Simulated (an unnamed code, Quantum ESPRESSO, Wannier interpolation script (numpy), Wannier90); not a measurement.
# SbAs: intrinsic spin Hall effect, part 3 of 3

Aim: the intrinsic spin Hall conductivity of SbAs and its change with filling.

unnamed code; PBE, plane waves, spinors with spin–orbit coupling; Wannier interpolation.

So far, spin Hall conductivity: step 4 (sums over the zone) 584.

## Step 5: A changed input

Level of this step: Wannier interpolation of PBE plane-wave DFT on spinors with spin-orbit coupling, PAW potentials; rigid bands, intrinsic parts (Wannier interpolation script (numpy)).

One choice of the model is changed to see whether the results hang on it: a higher frozen window.

Contents of berry.in:

```
seed = w
model = projections
fermi_energy = 9.84459
temperature = 100
threads = 2
electrons = 10
meshes = 28 28 28  64 64 64
reduce_mesh = true
outer_window = -3.82 18.17
subspace_iterations = 15
spread_steps = 150
start = atomic
broadening = 0.2
frozen_window = -3.82 10.98
bands_file = bands.tsv
path = 0 0 0  -0.5 -0.5 -0.5  -0.23314036 -0.76685964 -0.5  0.23314036 -0.5 -0.23314036  -0 -0.5 -0  0 0 0
check_window = 1.08
```

The run is started by

```
$ python berry.py berry.in
```

The log of the run:

```text
Wannier interpolation of Berry-phase quantities

 bands 50, functions 16, k-points 64 (4 4 4), neighbours 8
 states in the outer window: 18 to 28; frozen: 10 to 14
 subspace: Omega_I = 22.5403 A^2 after 15 iterations; least singular value of the projections 5.02e-01; spread descent 83 steps; share on the trial orbitals 0.9982
 total spread 28.2125 A^2
   n      centre (A)                     spread (A^2)
   1    0.0000   -0.0444    1.8839     1.7348
   2    0.0000   -0.0444    1.8839     1.7348
   3    0.0000   -0.5537    2.9716     1.7192
   4    0.0000   -0.5537    2.9716     1.7192
   5    0.0000   -0.0730    2.6280     2.5024
   6    0.0000   -0.0730    2.6280     2.5024
[...]
sums are averaged over 12 operations of the point group (6 with time reversal)
 Fermi level of the model for 10 electrons at 100 K: 9.9198 eV (+75 meV from the typed one)

 bands on the path within 1.08 eV of the Fermi level: miss against the run's own, r.m.s. 33.2 meV, largest 162 meV (364 levels)
 model ready after 2 s

 anomalous Hall conductivity at the Fermi level (S/cm)
   mesh            T = 0: yz          zx          xy    |  T: yz          zx          xy       seconds   points summed
   28   28   28          0.0         0.0         0.0  |         0.0         0.0         0.0       4.2     21952
   64   64   64          0.0         0.0         0.0  |         0.0         0.0         0.0       5.1     26688
 mesh 28 28 28: spin Hall z:xy x:yz y:zx     612.5     234.4      81.5; orbital    -268.9    -578.4      75.0; Nernst   0.000   0.000   0.000
 mesh 64 64 64: spin Hall z:xy x:yz y:zx     591.8     307.3      83.3; orbital    -276.0    -551.9      71.6; Nernst   0.000   0.000   0.000
 largest part removed by the averaging on the shifted mesh 28 28 28 (noise of model and mesh): ahc 65, shc 76, ohc 33

 at the Fermi level, T = 100 K: states below 10.001, density of states 0.290 /eV a cell
[...]
plasma energies xx yy zz (eV):    2.509    2.509    2.427
[...]
spin Hall conductivity ((hbar/e) S/cm); rows current, columns field
   x       -20.8        0.0        0.0
             0.0       20.8      307.3
             0.0      -83.3        0.0
   y         0.0       20.8     -307.3
            20.8        0.0        0.0
            83.3        0.0        0.0
   z         0.0      591.8        0.0
          -591.8        0.0        0.0
             0.0        0.0        0.0
 orbital (atom-centred) Hall conductivity ((hbar/e) S/cm); rows current, columns field
   x       176.2        0.0        0.0
             0.0     -176.2     -551.9
             0.0      -71.6        0.0
   y         0.0     -176.2      551.9
          -176.2        0.0        0.0
            71.6        0.0        0.0
   z         0.0     -276.0        0.0
           276.0        0.0        0.0
             0.0        0.0        0.0
 Berry curvature dipole D_ab:   0.0000  -0.0090   0.0000   0.0090   0.0000   0.0000   0.0000   0.0000   0.0000

[...]
done after 11 s
```

Run time: 12 s. Hardware: 2 threads of Arm Neoverse V2, shared host; peak memory 0.15 GiB.

This step gave:

```yaml
gauge_invariant_spread: 22.54 Å²
miss_along_the_path_near_the_fermi_energy_r_m_s: 0.03323 eV
miss_along_the_path_near_the_fermi_energy_largest: 0.1623 eV
total_spread: 28.21 Å²
```

On the same mesh the spin Hall value goes from 562 to 592 (hbar/e) S/cm, a change of 5.3 %.

## Step 6: A changed input

One choice of the model is changed to see whether the results hang on it: neither subspace iterations nor spread descent (projections alone).

Changes to berry.in since step 5:

```diff
@@ -9,7 +9,7 @@
 outer_window = -3.82 18.17
-subspace_iterations = 15
-spread_steps = 150
+frozen_window = -3.82 10.93
 start = atomic
 broadening = 0.2
-frozen_window = -3.82 10.98
+spread_steps = 0
+subspace_iterations = 0
 bands_file = bands.tsv
```

The run is started by

```
$ python berry.py berry.in
```

The log of the run:

```text
Wannier interpolation of Berry-phase quantities

 bands 50, functions 16, k-points 64 (4 4 4), neighbours 8
 states in the outer window: 18 to 28; frozen: 10 to 14
 subspace: Omega_I = 22.6669 A^2 [...]; least singular value of the projections 5.03e-01; [...]; share on the trial orbitals 0.9990
 total spread 34.2865 A^2
   n      centre (A)                     spread (A^2)
   1    0.0000    0.0000    2.5258     1.7070
   2    0.0000    0.0000    2.5258     1.7070
   3    0.0000    0.0000    2.5878     2.5166
   4    0.0000    0.0000    2.5878     2.5166
   5    0.0000   -0.0578    2.6181     2.5580
   6    0.0000   -0.0578    2.6181     2.5580
[...]
sums are averaged over 12 operations of the point group (6 with time reversal)
 Fermi level of the model for 10 electrons at 100 K: 9.9365 eV (+92 meV from the typed one)

 bands on the path within 1.08 eV of the Fermi level: miss against the run's own, r.m.s. 33.0 meV, largest 152 meV (362 levels)
 model ready after 1 s

 anomalous Hall conductivity at the Fermi level (S/cm)
   mesh            T = 0: yz          zx          xy    |  T: yz          zx          xy       seconds   points summed
   28   28   28          0.0         0.0         0.0  |         0.0         0.0         0.0       4.2     21952
   64   64   64          0.0         0.0         0.0  |         0.0         0.0         0.0       5.1     26688
 mesh 28 28 28: spin Hall z:xy x:yz y:zx     849.9     252.1     100.0; orbital    -264.7    -495.7      24.1; Nernst   0.000   0.000   0.000
 mesh 64 64 64: spin Hall z:xy x:yz y:zx     731.6     278.0      59.2; orbital    -271.2    -518.7      18.2; Nernst   0.000   0.000   0.000
 largest part removed by the averaging on the shifted mesh 28 28 28 (noise of model and mesh): ahc 81, shc 137, ohc 11

 at the Fermi level, T = 100 K: states below 10.001, density of states 0.256 /eV a cell
[...]
plasma energies xx yy zz (eV):    2.358    2.358    2.474
[...]
spin Hall conductivity ((hbar/e) S/cm); rows current, columns field
   x        -3.9        0.0        0.0
             0.0        3.9      278.0
             0.0      -59.2        0.0
   y         0.0        3.9     -278.0
             3.9        0.0        0.0
            59.2        0.0        0.0
   z         0.0      731.6        0.0
          -731.6        0.0        0.0
             0.0        0.0        0.0
 orbital (atom-centred) Hall conductivity ((hbar/e) S/cm); rows current, columns field
   x       149.2        0.0        0.0
             0.0     -149.2     -518.7
             0.0      -18.2        0.0
   y         0.0     -149.2      518.7
          -149.2        0.0        0.0
            18.2        0.0        0.0
   z         0.0     -271.2        0.0
           271.2        0.0        0.0
             0.0        0.0        0.0
 Berry curvature dipole D_ab:   0.0000  -0.1784   0.0000   0.1784   0.0000   0.0000   0.0000   0.0000   0.0000

[...]
done after 10 s
```

It took 10 s on 2 threads; peak memory 0.15 GiB.

Numbers from this step:

```yaml
gauge_invariant_spread: 22.67 Å²
miss_along_the_path_near_the_fermi_energy_r_m_s: 0.03300 eV
miss_along_the_path_near_the_fermi_energy_largest: 0.1523 eV
total_spread: 34.29 Å²
```

On the same mesh the spin Hall value goes from 562 to 732 (hbar/e) S/cm, a change of 30 %, so this choice matters.

## Step 7: A check by hand

The volume an atom is 26.60 Å³, and its cube root, d = 2.99 Å, serves as a length scale. One conductance quantum over that length gives (e²/h)/d = 3.874×10⁻⁵ S / 2.99×10⁻⁸ cm = 1296 S/cm. The computed 584 (ħ/e) × S/cm is 0.45 of that. For a sample with a resistivity of 50 μΩ cm (σ = 2×10⁴ S/cm, a value assumed for the example) the spin Hall angle, θ = (2e/ħ) σ_s/σ, would be 2 × 584/20000 = 5.8 %; authors who leave out the factor 2 quote half of that.

## Step 8: Results

| Item | Value |
| --- | --- |
| spin Hall conductivity z:xy (spin:current,field) at 100 K | 584 (hbar/e) S/cm |
| orbital Hall conductivity z:xy at 100 K, atom-centred L of all projected shells | -275 (hbar/e) S/cm |
| Wannier functions | 16, miss along the path 33 meV r.m.s. near the Fermi energy |

What this shows: The spin Hall conductivity z:xy is 584 (hbar/e) S/cm, a sizeable value. Within ±0.9 eV this spin Hall component is largest in size, about 1070, with the Fermi energy shifted by 0.20 eV; away from zero shift the mesh wasn't checked. The curvature on the map reaches about 56 Å². The search found 2 touching points with a Chern number within 0.2 eV of the Fermi energy; their charges sum to +0. Only the intrinsic part is computed; wherever there are carriers, scattering adds side-jump and skew parts of either sign. The cell comes from a database of computed structures and need not be a phase that has been made.

[Logs and program files are shortened in this print: banners, set-up blocks, solver, clock and traceback lines can be left out without a mark of their own.]

[Logs are printed without paths, hosts, clocks, repeated set-up lines and the standing remarks that a program may print on its own settings, such as how far it seeks lower states.]

[Hosts, paths, dates, database ids (printed as entryN), source tags and the programs' standing remarks are cut or masked in the printed files.]

[Where a cell is said to come from a database of computed structures, the database is the Materials Project.]

[Lattice constants of own cells that a recipe calls measured were typed without a cited source.]

[This study's Quantum ESPRESSO runs used version 7.5.]
